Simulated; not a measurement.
# Strain and the band edges of SiO2

Aim: how do the band edges of SiO2 move and split under small strains? The cell was relaxed beforehand at this level; its volume lies 1.2 % over that of the starting entry.

Calculated with an electronic-structure code; DFT PBEsol, scalar-relativistic, plane waves, PAW; PAW set soft_1.

## 1. Set-up

It takes space group Fddd (No. 70, orthorhombic). The conventional cell has a = 4.732 Å, b = 9.481 Å, c = 14.782 Å, α = 90.00°, β = 90.00°, γ = 90.00°. Nearest to Si lie 4 O at 1.61 to 1.63 Å. O has 2 Si at 1.61 Å nearest. Nearest to O lie 2 Si at 1.63 Å. Farther neighbours and most contacts between anions are not listed.

## 2. Tighter thresholds

The runs that follow take small differences, which need a base closer to rest than an ordinary relaxation gives.

The input, input.yaml:

```yaml
crystal:
  lattice:
    - [0.0, 4.7404924977, 7.3908320802]
    - [2.3659058026, 0.0, 7.3908320802]
    - [2.3659058026, 4.7404924977, 0.0]
  atoms:
    - { symbol: Si, position: [0.5631028723, 0.5631028723, 0.9368971277] }
    - { symbol: Si, position: [0.3131028723, 0.3131028723, 0.6868971277] }
    - { symbol: Si, position: [0.6868971277, 0.6868971277, 0.3131028723] }
    - { symbol: Si, position: [0.9368971277, 0.9368971277, 0.5631028723] }
    - { symbol: O, position: [0.625, 0.125, 0.625] }
    - { symbol: O, position: [0.625, 0.625, 0.125] }
    - { symbol: O, position: [0.625, 0.625, 0.625] }
    - { symbol: O, position: [0.125, 0.625, 0.625] }
    - { symbol: O, position: [0.1856751346, 0.8143248654, 0.1856751346] }
    - { symbol: O, position: [0.8143248654, 0.1856751346, 0.8143248654] }
    - { symbol: O, position: [0.4356751346, 0.0643248654, 0.4356751346] }
    - { symbol: O, position: [0.0643248654, 0.4356751346, 0.0643248654] }
kpoints:
  mp_grid: { grid: [6, 6, 6] }
hamiltonian:
  xc: pbesol
  pseudopotentials: { kind: paw, paw: { folder: soft_1 }, xc_functional: pbe }
scf:
  occupations: { method: fixed }
output:
  forces: true
  stress: true
  eigenvalues: true
basis:
  ecutwfc: 600.0
relax:
  adjacent_minimum: "off"
  f_tol: 0.001
  max_steps: 60
  cell: { stress_tol: 0.01 }
```

On the command line:

```bash
> dft run input.yaml --threads 4 --pin off --max-ram 10240MiB --backend cpu --events-out ev --progress --plain --runs-dir out
```

Numbers of over 12 decimals in the logs are rounded to 6 here.

What it wrote:

```text
Engine: dft, aarch64-unknown-linux-gnu
Pseudopotentials: kind: paw
Pseudopotential: Si, paw, valence charge 4, recommended cutoff 420 eV (normal), soft_1/Si.paw
Pseudopotential: O, paw, valence charge 6, recommended cutoff 420 eV (normal), soft_1/O.paw
Functional definition: PBEsol
  exchange = pbesol_x
  correlation = pbesol_c
Crystal: 12 atoms, lattice volume = 165.785 Å³
[...]
- { symbol: O, position: [0.625, 0.125000, 0.625] }
    - { symbol: O, position: [0.625, 0.625, 0.125] }
    - { symbol: O, position: [0.625, 0.625, 0.625] }
    - { symbol: O, position: [0.125, 0.625, 0.625] }
    - { symbol: O, position: [0.185678, 0.814322, 0.185678] }
    - { symbol: O, position: [0.814322, 0.185678, 0.814322] }
    - { symbol: O, position: [0.435678, 0.064322, 0.435678] }
    - { symbol: O, position: [0.064322, 0.435678, 0.064322] }
[key lines of the parts left out:]
SCF converged after 6 iterations
Free energy (F): -6986.408055 eV
Fermi energy:    1.592914 eV
P = ⅓ Tr σ = 0.0000 GPa (0.000 kbar)
```

It took 30 s on 4 threads of Arm Neoverse V2, shared host; peak memory 0.94 GiB.

Little changed from the start: no atom moved by 0.005 Å and no cell edge by 0.1 %.

Numbers from this step:

```yaml
free_energy: -6986.4081 eV
pressure: 2.20e-5 GPa
energy_per_atom: -582.2007 eV
volume_per_atom: 13.82 Å³/atom
vbm_k: 0, 0, 0
cbm_k: 0, 0, 0
gap_on_the_ground_state_mesh: 5.625 eV
direct_gap_on_the_ground_state_mesh: 5.625 eV
```

## 3. Effective masses

The curvature is taken from levels at small steps around each extremum, in 13 directions and at two step lengths.

The input, input.yaml:

```yaml
crystal:
  lattice:
    - [0.0, 4.7405545703, 7.3906779622]
    - [2.3659209762, 0.0, 7.3906779622]
    - [2.3659209762, 4.7405545703, 0.0]
  atoms:
    - { symbol: Si, position: [0.5630972222, 0.5630972222, 0.9369027778] }
    - { symbol: Si, position: [0.3130972222, 0.3130972222, 0.6869027778] }
    - { symbol: Si, position: [0.6869027778, 0.6869027778, 0.3130972222] }
    - { symbol: Si, position: [0.9369027778, 0.9369027778, 0.5630972222] }
    - { symbol: O, position: [0.625, 0.125, 0.625] }
    - { symbol: O, position: [0.625, 0.625, 0.125] }
    - { symbol: O, position: [0.625, 0.625, 0.625] }
    - { symbol: O, position: [0.125, 0.625, 0.625] }
    - { symbol: O, position: [0.1856783001, 0.8143216999, 0.1856783001] }
    - { symbol: O, position: [0.8143216999, 0.1856783001, 0.8143216999] }
    - { symbol: O, position: [0.4356783001, 0.0643216999, 0.4356783001] }
    - { symbol: O, position: [0.0643216999, 0.4356783001, 0.0643216999] }
kpoints:
  mp_grid: { grid: [6, 6, 6] }
hamiltonian:
  xc: pbesol
  pseudopotentials: { kind: paw, paw: { folder: soft_1 }, xc_functional: pbe }
scf:
  occupations: { method: gaussian, width: 0.01 }
  n_extra_bands: 18
output:
  eigenvalues: true
  eigenstates:
    kpoints:
      - [0.0, 0.0, 0.0]
      - [0.0, 0.003012384, 0.003012384]
      - [0.006035862, 0.0, 0.006035862]
      - [0.009410103, 0.009410103, 0.0]
      - [0.004267999, 0.002130077, 0.006398076]
      - [-0.004267999, 0.002130077, -0.002137921]
      - [0.006653948, 0.008784025, 0.002130077]
      - [-0.006653948, -0.004523871, 0.002130077]
      [... 151 more points cut here ...]
basis:
  ecutwfc: 600.0
checkpoint:
  read: start.run
  write: ck
  compress: false
  write_wavefunctions: false
  write_every: 100000
```

What it wrote:

```text
Warning: checkpoint.read: basis.xc_grid differs: saved 2, current 1 (points along each axis for each point of the dense box; where the key is left out runs that use forces, runs that use the stress, dielectric runs by a finite field, finite-displacement phonons, runs of phonons.displacement_patterns under a GGA or a meta-GGA, phonons by method: dfpt, dielectric runs by the response, runs on support functions, runs on [...]
[...]
--- Band table (eV; the first three rows and the last of 46) ---
  k-point 0: bands = [... 28 lower, 0.9927, 1.1616, 1.5616, 1.5929, 7.2175, 9.7529, 9.7998, 10.1535, ... 14 higher]
  k-point 1: bands = [... 28 lower, 0.9167, 1.1751, 1.4449, 1.5141, 7.6715, 9.9926, 10.0990, 10.2105, ... 14 higher]
  k-point 2: bands = [... 28 lower, 0.8865, 1.1979, 1.3123, 1.3435, 8.7285, 10.2808, 10.5355, 10.7377, ... 14 higher]
  k-point 45: bands = [... 28 lower, 0.9775, 0.9775, 1.4404, 1.4404, 8.3698, 8.3698, 10.2344, 10.2344, ... 14 higher]
[key lines of the parts left out:]
SCF converged after 3 iterations
Free energy (F): -6986.408291 eV
Fermi energy:    4.405233 eV
```

Run time: 32 s. Hardware: 4 threads; peak memory 1.3 GiB; 2.1 min of CPU time.

Numbers from this step:

* free energy: -6986.4083 eV
* gap: 5.625 eV
* least direct gap at the extrema: 5.625 eV

Principal masses from central differences at 0.008 and 0.03 1/Å; none where several bands meet, where no mass tensor could be fitted or where the gap at the point is too small for a parabola; none for the valence maximum, since another band lies close below it and the curvature changes within a few kT or between the two step lengths. Band extrema:

```tsv
band	point	k1	k2	k3	valleys in the zone	degeneracy	E - E_VBM (eV)	direct gap there (eV)	m1 (m_e)	m2 (m_e)	m3 (m_e)	DOS mass of one valley (m_e)	conductivity mass (m_e)	non-parabolicity (1/eV)
conduction	Γ	0	0	0	1	1	5.625	5.625	0.51	0.514	0.535	0.52	0.519	-
valence	Γ	0	0	0	1	1	0	5.625	-	-	-	-	-	-
valence	(0,0.42,-0.58)	-5.00e-4	0.4162	0.4179	2	1	-0.0794	8.116	2.82	3.54	3.68	3.32	3.3	-
```

The refined gap is 5.625 eV, within a few meV of the value on the ground-state mesh.

## 4. Strained cell: uniform, +0.5 %

Uniform scaling of the cell gives the volume potentials and the stiffness against it.

The cell differs from the one that the last finished run ended in (a 8.780 → 8.824 Å, b 7.760 → 7.799 Å, c 5.298 → 5.325 Å).

The input, input.yaml:

```yaml
crystal:
  lattice:
    - [0.0, 4.7642573431, 7.427631352]
    - [2.3777505811, 0.0, 7.427631352]
    - [2.3777505811, 4.7642573431, 0.0]
  atoms:
    - { symbol: Si, position: [0.5630972222, 0.5630972222, 0.9369027778] }
    - { symbol: Si, position: [0.3130972222, 0.3130972222, 0.6869027778] }
    - { symbol: Si, position: [0.6869027778, 0.6869027778, 0.3130972222] }
    - { symbol: Si, position: [0.9369027778, 0.9369027778, 0.5630972222] }
    - { symbol: O, position: [0.625, 0.125, 0.625] }
    - { symbol: O, position: [0.625, 0.625, 0.125] }
    - { symbol: O, position: [0.625, 0.625, 0.625] }
    - { symbol: O, position: [0.125, 0.625, 0.625] }
    - { symbol: O, position: [0.1856783001, 0.8143216999, 0.1856783001] }
    - { symbol: O, position: [0.8143216999, 0.1856783001, 0.8143216999] }
    - { symbol: O, position: [0.4356783001, 0.0643216999, 0.4356783001] }
    - { symbol: O, position: [0.0643216999, 0.4356783001, 0.0643216999] }
kpoints:
  mp_grid: { grid: [4, 4, 4] }
hamiltonian:
  xc: pbesol
  pseudopotentials: { kind: paw, paw: { folder: soft_1 }, xc_functional: pbe }
scf:
  occupations: { method: gaussian, width: 0.01 }
  n_extra_bands: 11
output:
  forces: true
  stress: true
  eigenvalues: true
  eigenstates: { kpoints: [[0.0, 0.0, 0.0], [0.0, 0.0, 0.0]] }
  write_potential: true
  volumetric_format: npy
basis:
  ecutwfc: 600.0
relax:
  adjacent_minimum: "off"
  f_tol: 0.002
  max_steps: 30
```

What it wrote:

```text
[...]
- { symbol: O, position: [0.625, 0.125000, 0.625000] }
    - { symbol: O, position: [0.625000, 0.625000, 0.125000] }
    - { symbol: O, position: [0.625000, 0.625000, 0.625000] }
    - { symbol: O, position: [0.125000, 0.625, 0.625000] }
    - { symbol: O, position: [0.187480, 0.812520, 0.187480] }
    - { symbol: O, position: [0.812520, 0.187480, 0.812520] }
    - { symbol: O, position: [0.437480, 0.062520, 0.437480] }
    - { symbol: O, position: [0.062520, 0.437480, 0.062520] }
[key lines of the parts left out:]
SCF converged after 2 iterations
Free energy (F): -6986.394030 eV
Fermi energy:    4.258053 eV
P = ⅓ Tr σ = -1.7767 GPa (-17.767 kbar)
```

Elapsed: 25 s, on 4 threads; peak memory 0.79 GiB; 94 s of CPU time.

Relaxation path:

```tsv
step	energy less that of the first step (eV)	largest force component (eV/Å)
1	0.0000	0.1876
2	-0.0026	0.1460
3	-0.0061	0.0952
4	-0.0054	0.1640
5	-0.0064	0.0001
6	-0.0064	0.0001
```

Relaxation step 4 was tried and not accepted.

Forces are held to the 8 operations that the run works with; a distortion that breaks them can't arise in this run.

The atoms that moved most (Å):

```tsv
atom	dx	dy	dz	length
O10	0.000	-0.017	0.000	0.017
O12	0.000	-0.017	0.000	0.017
O11	0.000	0.017	0.000	0.017
O9	0.000	0.017	0.000	0.017
```

Final coordinates:

```
Si O
1.0
     0.00000    4.76426    7.42763
     2.37775    0.00000    7.42763
     2.37775    4.76426    0.00000
Si O
4 8
Direct
  0.56329 0.56329 0.93671
  0.31329 0.31329 0.68671
  0.68671 0.68671 0.31329
  0.93671 0.93671 0.56329
  0.62500 0.12500 0.62500
  0.62500 0.62500 0.12500
  0.62500 0.62500 0.62500
  0.12500 0.62500 0.62500
  0.18748 0.81252 0.18748
  0.81252 0.18748 0.81252
  0.43748 0.06252 0.43748
  0.06252 0.43748 0.06252
```

A gap read on the k-mesh alone can miss the band edges.

From the run's Fermi level; bands 1 to 32 are filled. Levels at the listed points:

```tsv
k1	k2	k3	band 30 (eV)	band 31 (eV)	band 32 (eV)	band 33 (eV)	band 34 (eV)	band 35 (eV)
0	0	0	-3.202	-2.816	-2.768	2.768	5.286	5.395
0	0	0	-3.202	-2.816	-2.768	2.768	5.286	5.395
```

The pressure is -1.78 GPa.

## 5. Strained cell: uniform, -0.5 %

The same strain reversed: the difference of the two runs gives the linear term.

The cell differs from the one that the last finished run ended in (a 8.824 → 8.736 Å, b 7.799 → 7.721 Å, c 5.325 → 5.272 Å).

Edit input.yaml of step 4 so:

```diff
@@ -2,5 +2,5 @@
   lattice:
-    - [0.0, 4.7642573431, 7.427631352]
-    - [2.3777505811, 0.0, 7.427631352]
-    - [2.3777505811, 4.7642573431, 0.0]
+    - [0.0, 4.7168517974, 7.3537245724]
+    - [2.3540913713, 0.0, 7.3537245724]
+    - [2.3540913713, 4.7168517974, 0.0]
   atoms:
```

What it wrote:

```text
[...]
Crystal: 12 atoms, lattice volume = 163.310 Å³
Basis set: ecut = 600 eV, 5495 PW (Γ), exchange–correlation on 144×128×90 points (8 copies of the dense FFT grid, shifted against one another)
Bands: 43, of which v1, the nominal top of the filled ones, is band 32 counted from 1 (31 counted from 0)
Symmetry: 8 space group operations
[...]
- { symbol: O, position: [0.625, 0.125000, 0.625] }
    - { symbol: O, position: [0.625, 0.625, 0.125] }
    - { symbol: O, position: [0.625000, 0.625000, 0.625] }
    - { symbol: O, position: [0.125000, 0.625000, 0.625] }
    - { symbol: O, position: [0.183856, 0.816144, 0.183856] }
    - { symbol: O, position: [0.816144, 0.183856, 0.816144] }
    - { symbol: O, position: [0.433856, 0.066144, 0.433856] }
    - { symbol: O, position: [0.066144, 0.433856, 0.066144] }
[key lines of the parts left out:]
SCF converged after 2 iterations
Free energy (F): -6986.393806 eV
Fermi energy:    4.551677 eV
P = ⅓ Tr σ = 1.8548 GPa (18.548 kbar)
```

Wall time 24 s (4 threads); peak memory 0.77 GiB; 90 s of CPU time.

The steps of the relaxation:

```tsv
step	energy less that of the first step (eV)	largest force component (eV/Å)
1	0.0000	0.1973
2	-0.0026	0.1563
3	-0.0068	0.0400
4	-0.0064	0.1048
5	-0.0068	0.0001
6	-0.0068	0.0002
```

Relaxation step 4 was tried and not accepted.

The run keeps the 8 symmetry operations that it works with, so distortions that break them were not tested.

The atoms that moved most (Å):

```tsv
atom	dx	dy	dz	length
O9	0.000	-0.017	0.000	0.017
O12	0.000	0.017	0.000	0.017
O11	0.000	-0.017	0.000	0.017
O10	0.000	0.017	0.000	0.017
```

The relaxed structure:

```cif
data_structure
_symmetry_space_group_name_H-M 'P 1'
_symmetry_Int_Tables_number 1
_cell_length_a 8.7365
_cell_length_b 7.7213
_cell_length_c 5.2717
_cell_angle_alpha 82.175
_cell_angle_beta 61.113
_cell_angle_gamma 36.712
_cell_volume 163.31
loop_
_atom_site_label
_atom_site_type_symbol
_atom_site_fract_x
_atom_site_fract_y
_atom_site_fract_z
_atom_site_occupancy
Si1 Si 0.56289 0.56289 0.93711 1
Si2 Si 0.31289 0.31289 0.68711 1
Si3 Si 0.68711 0.68711 0.31289 1
Si4 Si 0.93711 0.93711 0.56289 1
O5 O 0.62500 0.12500 0.62500 1
O6 O 0.62500 0.62500 0.12500 1
O7 O 0.62500 0.62500 0.62500 1
O8 O 0.12500 0.62500 0.62500 1
O9 O 0.18386 0.81614 0.18386 1
O10 O 0.81614 0.18386 0.81614 1
O11 O 0.43386 0.06614 0.43386 1
O12 O 0.06614 0.43386 0.06614 1
```

From the run's Fermi level; bands 1 to 32 are filled. Levels at the listed points:

```tsv
k1	k2	k3	band 30 (eV)	band 31 (eV)	band 32 (eV)	band 33 (eV)	band 34 (eV)	band 35 (eV)
0	0	0	-3.281	-2.868	-2.853	2.853	5.397	5.413
0	0	0	-3.281	-2.868	-2.853	2.853	5.397	5.413
```

The pressure is 1.85 GPa.

From the first step to the last the energy fell by 0.007 eV, and the largest move was 0.017 Å (O9 and 3 other atoms alike).

## 6. Strained cell: along x, +0.5 %

A stretch along x gives the potentials and stresses for that axis.

The cell differs from the one that the last finished run ended in (a 8.736 → 8.780 Å, b 7.721 → 7.764 Å, c 5.272 → 5.303 Å).

Edit input.yaml of step 5 so:

```diff
@@ -2,5 +2,5 @@
   lattice:
-    - [0.0, 4.7168517974, 7.3537245724]
-    - [2.3540913713, 0.0, 7.3537245724]
-    - [2.3540913713, 4.7168517974, 0.0]
+    - [0.0, 4.7405545703, 7.3906779622]
+    - [2.3777505811, 0.0, 7.3906779622]
+    - [2.3777505811, 4.7405545703, 0.0]
   atoms:
```

What it wrote:

```text
[...]
Crystal: 12 atoms, lattice volume = 166.613 Å³
Basis set: ecut = 600 eV, 5583 PW (Γ), exchange–correlation on 144×128×90 points (8 copies of the dense FFT grid, shifted against one another)
Bands: 43, of which v1, the nominal top of the filled ones, is band 32 counted from 1 (31 counted from 0)
Symmetry: 8 space group operations
[...]
- { symbol: O, position: [0.625000, 0.125000, 0.625000] }
    - { symbol: O, position: [0.625000, 0.625000, 0.125000] }
    - { symbol: O, position: [0.625000, 0.625000, 0.625000] }
    - { symbol: O, position: [0.125000, 0.625000, 0.625000] }
    - { symbol: O, position: [0.186318, 0.813682, 0.186318] }
    - { symbol: O, position: [0.813682, 0.186318, 0.813682] }
    - { symbol: O, position: [0.436318, 0.063682, 0.436318] }
    - { symbol: O, position: [0.063682, 0.436318, 0.063682] }
[key lines of the parts left out:]
SCF converged after 2 iterations
Free energy (F): -6986.405614 eV
Fermi energy:    4.357286 eV
P = ⅓ Tr σ = -0.5900 GPa (-5.900 kbar)
```

Run time: 19 s. Hardware: 4 threads; peak memory 0.74 GiB.

Step by step:

```tsv
step	energy less that of the first step (eV)	largest force component (eV/Å)
1	0.0000	0.1101
2	-0.0006	0.0683
3	-0.0012	0.0142
4	-0.0013	0.0013
5	-0.0013	0.0013
```

Forces are held to the 8 operations that the run works with; a distortion that breaks them can't arise in this run.

The relaxed structure:

```xyz
12
Lattice="0.0000 4.7406 7.3907 2.3778 0.0000 7.3907 2.3778 4.7406 0.0000" Properties=species:S:1:pos:R:3 pbc="T T T"
Si    3.5666    7.1108    8.3223
Si    2.3778    4.7406    4.6270
Si    2.3778    4.7406   10.1544
Si    3.5666    7.1108   13.8497
O     1.7833    5.9257    5.5430
O     1.7833    3.5554    9.2383
O     2.9722    5.9257    9.2383
O     2.9722    3.5554    5.5430
O     2.3778    1.7665    7.3907
O     2.3778    7.7146    7.3907
O     1.1889    4.1368    3.6953
O     1.1889    0.6038    3.6953
```

From the run's Fermi level; bands 1 to 32 are filled. Levels at the listed points:

```tsv
k1	k2	k3	band 30 (eV)	band 31 (eV)	band 32 (eV)	band 33 (eV)	band 34 (eV)	band 35 (eV)
0	0	0	-3.221	-2.832	-2.797	2.797	5.342	5.403
0	0	0	-3.221	-2.832	-2.797	2.797	5.342	5.403
```

## 7. Strained cell: along x, -0.5 %

The same strain reversed: the difference of the two runs gives the linear term.

Edit input.yaml of step 6 so:

```diff
@@ -3,4 +3,4 @@
     - [0.0, 4.7405545703, 7.3906779622]
-    - [2.3777505811, 0.0, 7.3906779622]
-    - [2.3777505811, 4.7405545703, 0.0]
+    - [2.3540913713, 0.0, 7.3906779622]
+    - [2.3540913713, 4.7405545703, 0.0]
   atoms:
```

What it wrote:

```text
[...]
Crystal: 12 atoms, lattice volume = 164.955 Å³
Basis set: ecut = 600 eV, 5515 PW (Γ), exchange–correlation on 144×128×90 points (8 copies of the dense FFT grid, shifted against one another)
Bands: 43, of which v1, the nominal top of the filled ones, is band 32 counted from 1 (31 counted from 0)
Symmetry: 8 space group operations
[...]
- { symbol: O, position: [0.625, 0.125000, 0.625] }
    - { symbol: O, position: [0.625, 0.625, 0.125] }
    - { symbol: O, position: [0.625, 0.625, 0.625] }
    - { symbol: O, position: [0.125000, 0.625, 0.625] }
    - { symbol: O, position: [0.185040, 0.814960, 0.185040] }
    - { symbol: O, position: [0.814960, 0.185040, 0.814960] }
    - { symbol: O, position: [0.435040, 0.064960, 0.435040] }
    - { symbol: O, position: [0.064960, 0.435040, 0.064960] }
[key lines of the parts left out:]
SCF converged after 2 iterations
Free energy (F): -6986.405608 eV
Fermi energy:    4.453153 eV
P = ⅓ Tr σ = 0.5967 GPa (5.967 kbar)
```

It took 18 s on 4 threads; peak memory 0.74 GiB.

Step by step:

```tsv
step	energy less that of the first step (eV)	largest force component (eV/Å)
1	0.0000	0.1144
2	-0.0006	0.0705
3	-0.0013	0.0157
4	-0.0013	0.0010
5	-0.0013	0.0010
```

Forces are held to the 8 operations that the run works with; a distortion that breaks them can't arise in this run.

The relaxed structure:

```
Si O
1.0
     0.00000    4.74055    7.39068
     2.35409    0.00000    7.39068
     2.35409    4.74055    0.00000
Si O
4 8
Direct
  0.56317 0.56317 0.93683
  0.31317 0.31317 0.68683
  0.68683 0.68683 0.31317
  0.93683 0.93683 0.56317
  0.62500 0.12500 0.62500
  0.62500 0.62500 0.12500
  0.62500 0.62500 0.62500
  0.12500 0.62500 0.62500
  0.18504 0.81496 0.18504
  0.81496 0.18504 0.81496
  0.43504 0.06496 0.43504
  0.06496 0.43504 0.06496
```

From the run's Fermi level; bands 1 to 32 are filled. Levels at the listed points:

```tsv
k1	k2	k3	band 30 (eV)	band 31 (eV)	band 32 (eV)	band 33 (eV)	band 34 (eV)	band 35 (eV)
0	0	0	-3.265	-2.854	-2.827	2.827	5.353	5.386
0	0	0	-3.265	-2.854	-2.827	2.827	5.353	5.386
```

[end of part 1 of 2]

[Launcher and loader lines and one remark on files are left out of these logs.]

[Logs are printed without paths, hosts, clocks, repeated set-up lines and the standing remarks that a program may print on its own settings, such as how far it seeks lower states.]

[Hosts, paths, dates, database ids (printed as entryN), source tags and the programs' standing remarks are cut or masked in the printed files.]
